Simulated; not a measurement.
**SiC (F-43m): Fe_Si, q = −1**

Wanted: the geometry of Fe_Si at charge −1 in SiC (F-43m), and the states that it brings. We take a cell of 54 host atoms with 1 Si taken out and 1 Fe put in.

Calculated with an electronic-structure code; plane-wave PAW DFT, r2SCAN; relaxation and single points of a defect supercell at fixed charge in a uniform background.

### Step 1. Set-up

The cell holds 54 atoms: 26 Si, 27 C and 1 Fe. Its edges and angles: a = 9.242 Å, b = 9.242 Å, c = 9.242 Å, α = 60.0°, β = 60.0°, γ = 60.0°. It derives from SiC (space group F-43m). Nearest the centre at fractional (0.333, 0.667, 0.667): Fe35 at 0.00 Å, C30 at 1.89 Å, C34 at 1.89 Å, C36 at 1.89 Å, C18 at 1.89 Å, Si25 at 3.08 Å, Si23 at 3.08 Å, Si13 at 3.08 Å. The cell carries charge −1.

Coordinates:

```xyz
54
Lattice="0.0000 6.5349 6.5349 6.5349 0.0000 6.5349 6.5349 6.5349 0.0000" Properties=species:S:1:pos:R:3 pbc="T T T"
Si    0.0000    0.0000    0.0000
C     1.0891    1.0891    1.0891
Si    2.1783    2.1783    0.0000
C     3.2674    3.2674    1.0891
Si    4.3566    4.3566    0.0000
C     5.4457    5.4457    1.0891
Si    2.1783    0.0000    2.1783
C     3.2674    1.0891    3.2674
Si    4.3566    2.1783    2.1783
C     5.4457    3.2674    3.2674
Si    6.5349    4.3566    2.1783
C     7.6240    5.4457    3.2674
Si    4.3566    0.0000    4.3566
C     5.4457    1.0891    5.4457
Si    6.5349    2.1783    4.3566
C     7.6240    3.2674    5.4457
Si    8.7132    4.3566    4.3566
C     9.8023    5.4457    5.4457
Si    0.0000    2.1783    2.1783
C     1.0891    3.2674    3.2674
Si    2.1783    4.3566    2.1783
C     3.2674    5.4457    3.2674
Si    4.3566    6.5349    2.1783
C     5.4457    7.6240    3.2674
Si    2.1783    2.1783    4.3566
C     3.2674    3.2674    5.4457
Si    4.3566    4.3566    4.3566
C     5.4457    5.4457    5.4457
Si    6.5349    6.5349    4.3566
C     7.6240    7.6240    5.4457
Si    4.3566    2.1783    6.5349
C     5.4457    3.2674    7.6240
Si    6.5349    4.3566    6.5349
C     7.6240    5.4457    7.6240
Fe    8.7132    6.5349    6.5349
C     9.8023    7.6240    7.6240
Si    0.0000    4.3566    4.3566
C     1.0891    5.4457    5.4457
Si    2.1783    6.5349    4.3566
C     3.2674    7.6240    5.4457
Si    4.3566    8.7132    4.3566
C     5.4457    9.8023    5.4457
Si    2.1783    4.3566    6.5349
C     3.2674    5.4457    7.6240
Si    4.3566    6.5349    6.5349
C     5.4457    7.6240    7.6240
Si    6.5349    8.7132    6.5349
C     7.6240    9.8023    7.6240
Si    4.3566    4.3566    8.7132
C     5.4457    5.4457    9.8023
Si    6.5349    6.5349    8.7132
C     7.6240    7.6240    9.8023
Si    8.7132    8.7132    8.7132
C     9.8023    9.8023    9.8023
```

Screening for the image-charge correction: ε∞ = 7.06, ε0 = 10.43, computed on the host (DFPT, PBEsol, on the r2SCAN cell), and a cell off the functional's own equilibrium shifts the ionic part.

The cell's shortest repeat is 9.2 Å.

The total moment is held at 1 μB.

### Step 2. Relaxation, r2SCAN

Random displacements of about 0.05 Å break the site symmetry at the start, so that the relaxation can reach a distorted minimum if there is one. Forces are taken on a 2×2×2 shifted mesh. The cell holds 1 electron more than the neutral one, with a uniform background that keeps it neutral on the whole. The electron count is odd, so at least one spin is unpaired; this run locks the moment at 1 μB.

Contents of qm1_M1.relax/input.yaml:

```yaml
crystal:
  lattice:
    - [0.0, 2.17829624, 2.17829624]
    - [2.17829624, 0.0, 2.17829624]
    - [2.17829624, 2.17829624, 0.0]
  atoms:
    - { symbol: Si, position: [0.0, 0.0, 0.0] }
    - { symbol: C, position: [0.25, 0.25, 0.25] }
  supercell: [3, 3, 3]
  defects: [{ substitution: { at: 34, symbol: Fe } }]
total_charge: -1
basis:
  ecutwfc: 500
  xc_grid: 2
hamiltonian:
  xc: r2scan
  pseudopotentials: { kind: paw, paw: { folder: soft_1 } }
kpoints:
  mp_grid: { grid: [2, 2, 2], shift: [0.5, 0.5, 0.5] }
magnetization:
  spin_polarized: true
  initial_magnetization: 1
  spin_locking: { lock_magnetization: hard }
scf:
  occupations: { method: fixed }
  max_iter: 80
output:
  forces: true
  charged_corrections: { epsilon: 7.06, static_epsilon: 10.43 }
relax:
  f_tol: 0.02
  max_steps: 80
  random_displacement: { amplitude: 0.05, seed: 3695 }
checkpoint:
  write: "../qm1_M1.relax.run"
  compress: false
  write_wavefunctions: true
  write_every: 100000
```

Run with:

```
$ dft run input.yaml --threads 4 --pin off --max-ram 7536MiB --backend cpu --events-out ev --progress --plain --runs-dir out
```

Numbers of over 12 decimals in the logs are rounded to 6 here.

The program printed:

```text
[... repeated set-up lines and file paths are left out, and long positions are rounded to six places ...]
Warning: This run holds its total moment fixed (magnetization.spin_locking.lock_magnetization: hard) and mixes its density by anderson or broyden (scf.mixing.algorithm, typed or taken by auto). [...]
Engine: dft, aarch64-unknown-linux-gnu
Pseudopotentials: kind: paw
Pseudopotential: Si, paw, valence charge 4, recommended cutoff 500 eV (meta_gga), soft_1/Si.paw
Pseudopotential: C, paw, valence charge 4, recommended cutoff 500 eV (meta_gga), soft_1/C.paw
Pseudopotential: Fe, paw, valence charge 16, recommended cutoff 500 eV (meta_gga), soft_1/Fe.paw
Functional definition: r2SCAN
  parameter k0 = 0.174
  parameter k1 = 0.065
  parameter a1 = 4.9479
  exchange = r2scan_x(k0 = k0, k1 = k1, a1 = a1)
  correlation = r2scan_c
Crystal: 54 atoms, lattice volume = 558.142 Å³
Basis set: ecut = 500 eV, 14163 PW (Γ), exchange–correlation on 144×144×144 points (8 copies of the dense FFT grid, shifted against one another)
Bands: 169, of which v1, the nominal top of the filled ones, is band 115 counted from 1 (114 counted from 0)
Symmetry: 1 space group operations
k-points: 4 of 8 (time reversal used)
Non-local potential: Si, projectors of the file, l = 0: 2, l = 1: 2, l = 2: 1
Non-local potential: C, projectors of the file, l = 0: 2, l = 1: 2, l = 2: 1
Non-local potential: Fe, projectors of the file, l = 0: 3, l = 1: 2, l = 2: 3, l = 3: 1
PAW form: soft (Blöchl's): semilocal exchange-correlation on the pseudo side does not see the compensation charge
PAW frozen core: Si, regenerated for the run's functional (the file was generated under x = pbe(κ = 0.804, μ = 0.219515), c = pbe(β = 0.066725))
PAW frozen core: C, regenerated for the run's functional (the file was generated under x = pbe(κ = 0.804, μ = 0.219515), c = pbe(β = 0.066725))
PAW frozen core: Fe, regenerated for the run's functional (the file was generated under x = pbe(κ = 0.804, μ = 0.219515), c = pbe(β = 0.066725))
PAW one-centre angular grid: Si, 302 points (default); XC on 160 Gauss nodes
PAW one-centre angular grid: C, 302 points (default); XC on 219 of its mesh's 2255 points in the sphere
PAW one-centre angular grid: Fe, 590 points (default); XC on 160 Gauss nodes
Initial density: superposition of atomic densities (chi_scale 0.1, normalization cell, long waves kept (reshape's long-wave potential 0.17 eV rms))
Starting moments: Σ|m| = 1 μB on 54 of 54 sites
Initial wavefunctions: pseudopotential atomic-orbital guess
Functional: x = r2scan, c = r2scan; τ floored in thin density (d = 2e-4 eV/Å³)
SCF iter   1: F=—  HF=-27932.469996 eV  |F-HF|=—  |Δ(HF+E_count)|=         —  Δρ=7.53e-2 (↑7.53e-2 ↓7.14e-2)  dr2=1.56e2  dr2_τ=3.65e0  dr2_m=3.24e-1  M=1.000 μB ∫|m|=1.008 μB  β_m=1.20  ethr=3.10e-3  ⟨swp⟩=4.0  Hψ=4618  notcnv=0  defer=416
preconditioner: auto → Resta (q_TF=auto, 2.352 Å⁻¹)  ε∞=4.1  [insulator: Δε(μ)=0.036 eV  Ē_g=13.343 eV  n_scr=112 (ndim 8)  ℏωp=23.4 eV  f_vac=0.000  ε∞_Penn≈4.1]
spin=Collinear: Resta preconditioning applied to the charge; magnetization (m = ρ↑ − ρ↓) channel mixes plain (no charge-response kernel on spin).
SCF iter   2: F=—  HF=-27904.842508 eV  |F-HF|=—  |Δ(HF+E_count)|=    2.76e1  Δρ=4.97e-2 (↑4.97e-2 ↓4.74e-2)  dr2=5.69e1  dr2_τ=2.12e-1  dr2_m=7.76e-2  M=1.000 μB ∫|m|=1.008 μB  β_m=1.20  ethr=3.10e-3  ⟨swp⟩=4.0  Hψ=2440  notcnv=0  defer=413  κ⁻¹=1.0e0(r=1)
SCF iter   3: F=—  HF=-27898.733931 eV  |F-HF|=—  |Δ(HF+E_count)|=    6.11e0  Δρ=4.04e-2 (↑4.04e-2 ↓3.41e-2)  dr2=3.72e1  dr2_τ=1.46e-1  dr2_m=9.78e-2  M=1.000 μB ∫|m|=1.060 μB  β_m=1.20  ethr=3.10e-3  ⟨swp⟩=3.0  Hψ=2424  notcnv=0  defer=413  κ⁻¹=3.5e-1(r=2)
SCF iter   4: F=—  HF=-27895.412256 eV  |F-HF|=—  |Δ(HF+E_count)|=    3.32e0  Δρ=1.45e-2 (↑1.44e-2 ↓1.45e-2)  dr2=2.86e0  dr2_τ=1.56e-2  dr2_m=1.24e-3  M=1.000 μB ∫|m|=1.083 μB  β_m=1.20  ethr=3.10e-3  ⟨swp⟩=3.1  Hψ=2406  notcnv=0  defer=411  κ⁻¹=1.5e-2(r=3)
SCF iter   5: F=—  HF=-27895.702702 eV  |F-HF|=—  |Δ(HF+E_count)|=   2.90e-1  Δρ=9.05e-3 (↑9.05e-3 ↓8.82e-3)  dr2=1.06e0  dr2_τ=5.75e-3  dr2_m=3.58e-3  M=1.000 μB ∫|m|=1.112 μB  β_m=1.20  ethr=1.25e-3  ⟨swp⟩=2.0  Hψ=1465  notcnv=0  defer=407  κ⁻¹=1.4e-3(r=4)
SCF iter   6: F=—  HF=-27895.869832 eV  |F-HF|=—  |Δ(HF+E_count)|=   1.67e-1  Δρ=2.82e-3 (↑2.82e-3 ↓1.42e-3)  dr2=9.62e-2  dr2_τ=7.04e-4  dr2_m=5.95e-3  M=1.000 μB ∫|m|=1.197 μB  β_m=1.20  ethr=4.62e-4  ⟨swp⟩=3.5  Hψ=1819  notcnv=0  defer=419  κ⁻¹=9.9e-5(r=5)
SCF iter   7: F=—  HF=-27895.881608 eV  |F-HF|=—  |Δ(HF+E_count)|=   1.18e-2  Δρ=8.52e-4 (↑7.58e-4 ↓8.52e-4)  dr2=9.29e-3  dr2_τ=7.14e-5  dr2_m=2.54e-4  M=1.000 μB ∫|m|=1.185 μB  β_m=1.20  ethr=4.20e-5  ⟨swp⟩=2.0  Hψ=2348  notcnv=0  defer=420  κ⁻¹=4.5e-5(r=6)
SCF iter   8: F=—  HF=-27895.883238 eV  |F-HF|=—  |Δ(HF+E_count)|=   1.63e-3  Δρ=5.83e-4 (↑5.83e-4 ↓4.85e-4)  dr2=2.93e-3  dr2_τ=2.91e-5  dr2_m=2.21e-4  M=1.000 μB ∫|m|=1.187 μB  β_m=1.20  ethr=4.06e-6  ⟨swp⟩=2.6  Hψ=1472  notcnv=0  defer=420  κ⁻¹=6.4e-6(r=7)
SCF iter   9: F=—  HF=-27895.885310 eV  |F-HF|=—  |Δ(HF+E_count)|=   2.07e-3  Δρ=3.10e-4 (↑3.10e-4 ↓1.61e-4)  dr2=8.73e-4  dr2_τ=5.17e-6  dr2_m=9.30e-5  M=1.000 μB ∫|m|=1.200 μB  β_m=1.20  ethr=1.28e-6  ⟨swp⟩=2.1  Hψ=1892  notcnv=0  defer=420  κ⁻¹=5.9e-7(r=8)
SCF iter  10: F=—  HF=-27895.885789 eV  |F-HF|=—  |Δ(HF+E_count)|=   4.79e-4  Δρ=1.18e-4 (↑1.18e-4 ↓8.16e-5)  dr2=2.63e-4  dr2_τ=8.65e-7  dr2_m=5.81e-6  M=1.000 μB ∫|m|=1.213 μB  β_m=1.20  ethr=3.81e-7  ⟨swp⟩=2.1  Hψ=1889  notcnv=0  defer=420  κ⁻¹=4.0e-7(r=8)
SCF iter  11: F=—  HF=-27895.886080 eV  |F-HF|=—  |Δ(HF+E_count)|=   2.91e-4  Δρ=8.78e-5 (↑8.78e-5 ↓3.67e-5)  dr2=7.92e-5  dr2_τ=3.42e-7  dr2_m=7.45e-6  M=1.000 μB ∫|m|=1.218 μB  β_m=1.20  ethr=1.15e-7  ⟨swp⟩=2.0  Hψ=1885  notcnv=0  defer=420  κ⁻¹=1.5e-7(r=8)
SCF iter  12: F=—  HF=-27895.886232 eV  |F-HF|=—  |Δ(HF+E_count)|=   1.52e-4  Δρ=4.80e-5 (↑4.80e-5 ↓3.27e-5)  dr2=1.37e-5  dr2_τ=1.54e-7  dr2_m=3.89e-6  M=1.000 μB ∫|m|=1.221 μB  β_m=1.20  ethr=3.46e-8  ⟨swp⟩=2.5  Hψ=1888  notcnv=0  defer=420  κ⁻¹=9.7e-7(r=8)
SCF iter  13: F=—  HF=-27895.886372 eV  |F-HF|=—  |Δ(HF+E_count)|=   1.39e-4  Δρ=3.34e-5 (↑3.34e-5 ↓3.02e-5)  dr2=1.34e-5  dr2_τ=9.92e-8  dr2_m=1.48e-6  M=1.000 μB ∫|m|=1.225 μB  β_m=1.20  ethr=4.37e-9  ⟨swp⟩=5.0  Hψ=4205  notcnv=0  κ⁻¹=5.6e-7(r=8)
SCF iter  14: F=—  HF=-27895.886448 eV  |F-HF|=—  |Δ(HF+E_count)|=   7.68e-5  Δρ=2.88e-5 (↑2.88e-5 ↓2.11e-5)  dr2=7.55e-6  dr2_τ=5.99e-8  dr2_m=8.54e-7  M=1.000 μB ∫|m|=1.228 μB  β_m=1.20  ethr=4.37e-9  ⟨swp⟩=2.6  Hψ=4340  notcnv=0  κ⁻¹=2.8e-6(r=8)
[...]
SCF iter   7: F=—  HF=-27897.801135 eV  |F-HF|=—  |Δ(HF+E_count)|=   7.58e-7  Δρ=3.52e-6 (↑3.05e-6 ↓3.52e-6)  dr2=8.57e-8  dr2_τ=9.76e-10  dr2_m=1.49e-8  M=1.000 μB ∫|m|=1.481 μB  β_m=1.20  ethr=4.37e-11  ⟨swp⟩=3.0  Hψ=4221  notcnv=0  κ⁻¹=2.3e-4(r=6)
SCF iter   8: F=—  HF=-27897.801136 eV  |F-HF|=—  |Δ(HF+E_count)|=   4.81e-7  Δρ=2.77e-6 (↑2.46e-6 ↓2.77e-6)  dr2=4.52e-8  dr2_τ=7.16e-10  dr2_m=1.03e-8  M=1.000 μB ∫|m|=1.481 μB  β_m=1.20  ethr=3.74e-11  ⟨swp⟩=4.8  Hψ=3632  notcnv=0  κ⁻¹=7.2e-5(r=7)
SCF iter   9: F=—  HF=-27897.801136 eV  |F-HF|=—  |Δ(HF+E_count)|=   4.31e-7  Δρ=2.28e-6 (↑2.14e-6 ↓2.28e-6)  dr2=3.09e-8  dr2_τ=4.64e-10  dr2_m=8.31e-9  M=1.000 μB ∫|m|=1.481 μB  β_m=1.20  ethr=1.98e-11  ⟨swp⟩=5.0  Hψ=3704  notcnv=0  κ⁻¹=1.2e-5(r=8)
SCF iter  10: F=—  HF=-27897.801137 eV  |F-HF|=—  |Δ(HF+E_count)|=   4.41e-7  Δρ=1.79e-6 (↑1.74e-6 ↓1.79e-6)  dr2=1.93e-8  dr2_τ=2.94e-10  dr2_m=5.40e-9  M=1.000 μB ∫|m|=1.481 μB  β_m=1.20  ethr=1.35e-11  ⟨swp⟩=5.0  Hψ=3797  notcnv=0  κ⁻¹=2.6e-5(r=8)
SCF iter  11: F=—  HF=-27897.801137 eV  |F-HF|=—  |Δ(HF+E_count)|=   5.38e-7  Δρ=1.18e-6 (↑1.18e-6 ↓1.18e-6)  dr2=9.08e-9  dr2_τ=1.39e-10  dr2_m=2.55e-9  M=1.000 μB ∫|m|=1.481 μB  β_m=1.20  ethr=8.44e-12  ⟨swp⟩=5.0  Hψ=4186  notcnv=0  κ⁻¹=2.0e-5(r=8)
SCF iter  12: F=-27897.801138 eV  HF=-27897.801138 eV  |F-HF|=5.07e-8  |Δ(HF+E_count)|=   2.91e-7  Δρ=8.84e-7 (↑7.54e-7 ↓8.84e-7)  dr2=3.71e-9  dr2_τ=7.86e-11  dr2_m=1.64e-9  M=1.000 μB ∫|m|=1.481 μB  ethr=3.97e-12  ⟨swp⟩=5.0  Hψ=3991  notcnv=0
SCF 8 converged in 12 iterations: F = -27897.801138 eV  dr2 = 3.71e-9
relax step   8: F+E_penalty+E_count = -27897.80113769 eV  Δ(F+E_penalty+E_count) = -9.002e-5 eV  max|allowed force component| = 3.819e-3 eV/Å  Δτ_max = 0.0013 Å  (12 SCF iters, accepted)
NSCF: frozen V_eff on 4 k-points
the band table was solved once a step of the walk had ended and its energy, with any forces and stress, was formed, with the checks that follow a solve (7782 applications of the Hamiltonian). They found nothing against the state; [...]
iter 1 solved again at ethr=1.66e-12 eV; its pass at ethr=3.10e-3 eV (dr2=3.80e-9 eV) is discarded
SCF iter   1: F=—  HF=-27897.801138 eV  |F-HF|=—  |Δ(HF+E_count)|=         —  Δρ=8.84e-7 (↑7.54e-7 ↓8.84e-7)  dr2=3.70e-9  dr2_τ=7.87e-11  dr2_m=1.64e-9  M=1.000 μB ∫|m|=1.481 μB  β_m=1.20  ethr=1.66e-12  ⟨swp⟩=2.6  Hψ=4686  notcnv=0
SCF iter   2: F=-27897.801138 eV  HF=-27897.801138 eV  |F-HF|=5.04e-8  |Δ(HF+E_count)|=   2.29e-8  Δρ=8.65e-7 (↑6.68e-7 ↓8.65e-7)  dr2=2.43e-9  dr2_τ=6.45e-11  dr2_m=1.46e-9  M=1.000 μB ∫|m|=1.481 μB  ethr=1.62e-12  ⟨swp⟩=3.0  Hψ=3212  notcnv=0
SCF 9 converged in 2 iterations: F = -27897.801138 eV  dr2 = 2.43e-9
NSCF: frozen V_eff on 4 k-points
the band table was solved once a step of the walk had ended and its energy, with any forces and stress, was formed, with the checks that follow a solve (4956 applications of the Hamiltonian). They found nothing against the state; [...]
SCF converged after 2 iterations
Stability not checked: this state was not tested for a lower state beside it, because the mixer in use, unlike msr1, does not test its closes by its own steps (another_mixer; see scf.mixing.algorithm and scf.lower_state_search)
Magnetization: 1.0000 μB (115.0000 up, 114.0000 down)
Absolute magnetization: 1.5683 μB (∫|ρ↑−ρ↓|, with the PAW one-centre terms)
Spin contamination: 0.3098 ħ² per cell (⟨S²⟩ above its minimum at these occupations)
Per-site moments (μB) at R_I (Å): [(0.000571611, 0.776922), (9.141650790625036e-5, 0.779170), (0.000522663, 0.777518), [... 51 left out ...]
Free energy (F): -27897.801138 eV
Harris-Foulkes:  -27897.801138 eV  (|F-HF|=5.04e-8)
Internal energy: -27897.801138 eV  (E = F + TS)
E sigma→0 (E₀):  -27897.801138 eV
Fermi energy:    11.298344 (↑ 11.298344, ↓ 10.565687) eV
--- Per-component energies (eV) ---
  E_band       = 348.265792
  E_kinetic    = 3915.382790
  E_local      = -6555.507166  (includes V_loc(G=0)·N_el)
  E_nonlocal   = 1464.529733
  E_hartree    = 2632.500531
  E_xc         = -2800.624461
  E_vxc        = -3299.143342  (∫ρ·V_xc dr)
  E_paw        = -17614.583517  (= ΣΔE_a)
  E_vpaw       = -599.809452  (= ΣTr[D̂ρ^β])
  E_aug_tail   = -0.000820  (compensation charges beyond the density's cutoff)
  E_vtau       = 157.813595  (kinetic-family band-sum trace: ∫τ·v_τ [+ j·A + Jᵃ·Aᵃ] dr)
  E_ewald      = -8936.552599
  E_core_change = -2.945629  (= ΣΔE_core)
  E_smearing   = -0.000000  (= −TS)
  E_closure    = 0.000000  (closes the sum)
  E_deformation_potential = -18.208459  (in the stress; not in F)
  Σ components = -27897.801138   (vs F -27897.801138, Δ=0.00e0)
--- Forces (eV/Å), atoms counted from 1 ---
  atom   1  Si    -0.00021572     0.00135948    -0.00269593
  atom   2  C     -0.00026145     0.00015295    -0.00071564
  [... 2 atoms left out ...]
  atom   5  Si    -0.00196681    -0.00022223    -0.00275006
  [... 7 atoms left out ...]
  atom  13  Si     0.00012343    -0.00064241    -0.00066645
  [... 4 atoms left out ...]
  atom  18  C      0.00209519    -0.00114603    -0.00089760
  [... 4 atoms left out ...]
  atom  23  Si    -0.00054309     0.00017852     0.00030907
  [... 6 atoms left out ...]
  atom  30  C     -0.00311874     0.00377085    -0.00234008
  atom  31  Si     0.00058376     0.00297780    -0.00260886
  [... 2 atoms left out ...]
  atom  34  C     -0.00088989    -0.00032675     0.00157432
  atom  35  Fe     0.00298779    -0.00317906     0.00265746
  atom  36  C     -0.00077761    -0.00085347    -0.00020161
  [... 16 atoms left out ...]
  atom  53  Si    -0.00175288     0.00207210     0.00002133
  [... 1 atom left out ...]
  max |Σ_I F_I| component: 3.19e-3 eV/Å
--- Charged-cell corrections in eV (Makov–Payne, q = -1.000 e, ε = 10.430) ---
  F (periodic)     = -27897.801138  (uncorrected; the corrections below are reported, never added to it)
  E_corr1          = +0.242156  (monopole, q²α_M/2εL)
  F Makov-Payne    = -27897.558982  (F + E_corr1; no measured alignment; for a localised charge, not one spread in a band: unchecked)
  no potential alignment in this run, which stands beside a crystal: run the host's input off dft write-host-input, and read the two finished runs by dft place-levels (neither reads a slab, a wire or a sheet, whose cell leaves a vacuum)
--- Band table (eV; the first three rows and the last of 8) ---
  k-point 0 ↑: bands = ["-79.5328", "-44.4572", "-44.4188", "-44.0116", [... 161 left out ...] "18.2503", "18.3296", "18.3469", "18.3789"]
  k-point 1 ↑: bands = ["-79.5328", "-44.4572", "-44.4188", "-44.0116", [... 161 left out ...] "18.0497", "18.0754", "18.1256", "18.2171"]
  [... further k-points left out ...]
--- Relaxed structure (8 steps of the walk, 8 accepted, 0 SCFs on fresh bases) ---
  F+E_penalty+E_count = -27897.80113769 eV   max|allowed force component| = 3.819e-3 eV/Å
  atoms:
    - { symbol: Si, position: [0.000859, -0.000377, -0.000289] }
    - { symbol: C, position: [0.084055, 0.082811, 0.083690] }
    [... 2 atoms left out ...]
    - { symbol: Si, position: [0.002181, -0.001881, 0.667192] }
    [... 7 atoms left out ...]
    - { symbol: Si, position: [0.001637, 0.666312, -0.001109] }
    [... 4 atoms left out ...]
    - { symbol: C, position: [0.079036, 0.752131, 0.751759] }
    [... 4 atoms left out ...]
    - { symbol: Si, position: [0.333994, -0.001246, 0.666910] }
    [... 6 atoms left out ...]
    - { symbol: C, position: [0.419600, 0.406973, 0.752514] }
    - { symbol: Si, position: [0.334099, 0.667034, -0.001601] }
    [... 2 atoms left out ...]
    - { symbol: C, position: [0.418840, 0.752134, 0.411962] }
    - { symbol: Fe, position: [0.335174, 0.664615, 0.668091] }
    - { symbol: C, position: [0.418203, 0.754353, 0.751086] }
    [... 16 atoms left out ...]
    - { symbol: Si, position: [0.665501, 0.667032, 0.667011] }
    [... 1 atom left out ...]
```

The job ended after 15 min (4 threads of Arm Neoverse V1, shared host; peak memory 3.4 GiB; 61 min of CPU time).

Relaxation path:

```tsv
step	energy less that of the first step (eV)	largest force component (eV/Å)
1	0.0000	2.4921
2	-1.4233	1.2385
3	-1.9035	0.1074
4	-1.9047	0.0203
5	-1.9067	0.1812
6	-1.9131	0.0946
7	-1.9144	0.0219
8	-1.9145	0.0038
```

The atoms that moved most (Å, from the sites as typed, ahead of the random displacement, the mean shift of all atoms taken out):

```tsv
atom	dx	dy	dz	length
C30	-0.046	0.030	-0.046	0.071
C36	0.037	0.011	0.037	0.054
C18	0.027	-0.022	-0.016	0.038
C34	-0.015	-0.022	0.027	0.038
Si25	-0.012	-0.010	0.004	0.016
Si47	0.004	-0.010	-0.012	0.016
Fe35	-0.003	0.016	-0.003	0.016
Si17	0.003	0.012	0.007	0.015
```

The largest force component ends at 0.0038 eV/Å, within the tolerance of 0.02 eV/Å. The energy fell by 1.91 eV, counted from the randomly displaced start.

Neighbours of Fe35 at the end:

```tsv
atom	distance (Å)
C36	1.930
C34	1.933
C18	1.933
C30	1.944
Si25	3.057
Si47	3.057
Si31	3.059
Si53	3.059
Si51	3.070
Si13	3.070
Si29	3.072
Si17	3.076
Si33	3.076
Si23	3.077
Si21	3.080
Si5	3.080
```

(Part 1 of 2 ends here.)

[Logs are printed without paths, hosts, clocks, repeated set-up lines and the standing remarks that a program may print on its own settings, such as how far it seeks lower states.]

[Hosts, paths, dates, database ids (printed as entryN), source tags and the programs' standing remarks are cut or masked in the printed files.]

[A defect's name tells the site on which it was built; relaxed atoms can leave that site.]

[For some hosts the program warned that the k-mesh of the response run may be too coarse for force constants and the static dielectric constant; such warnings are not shown here.]
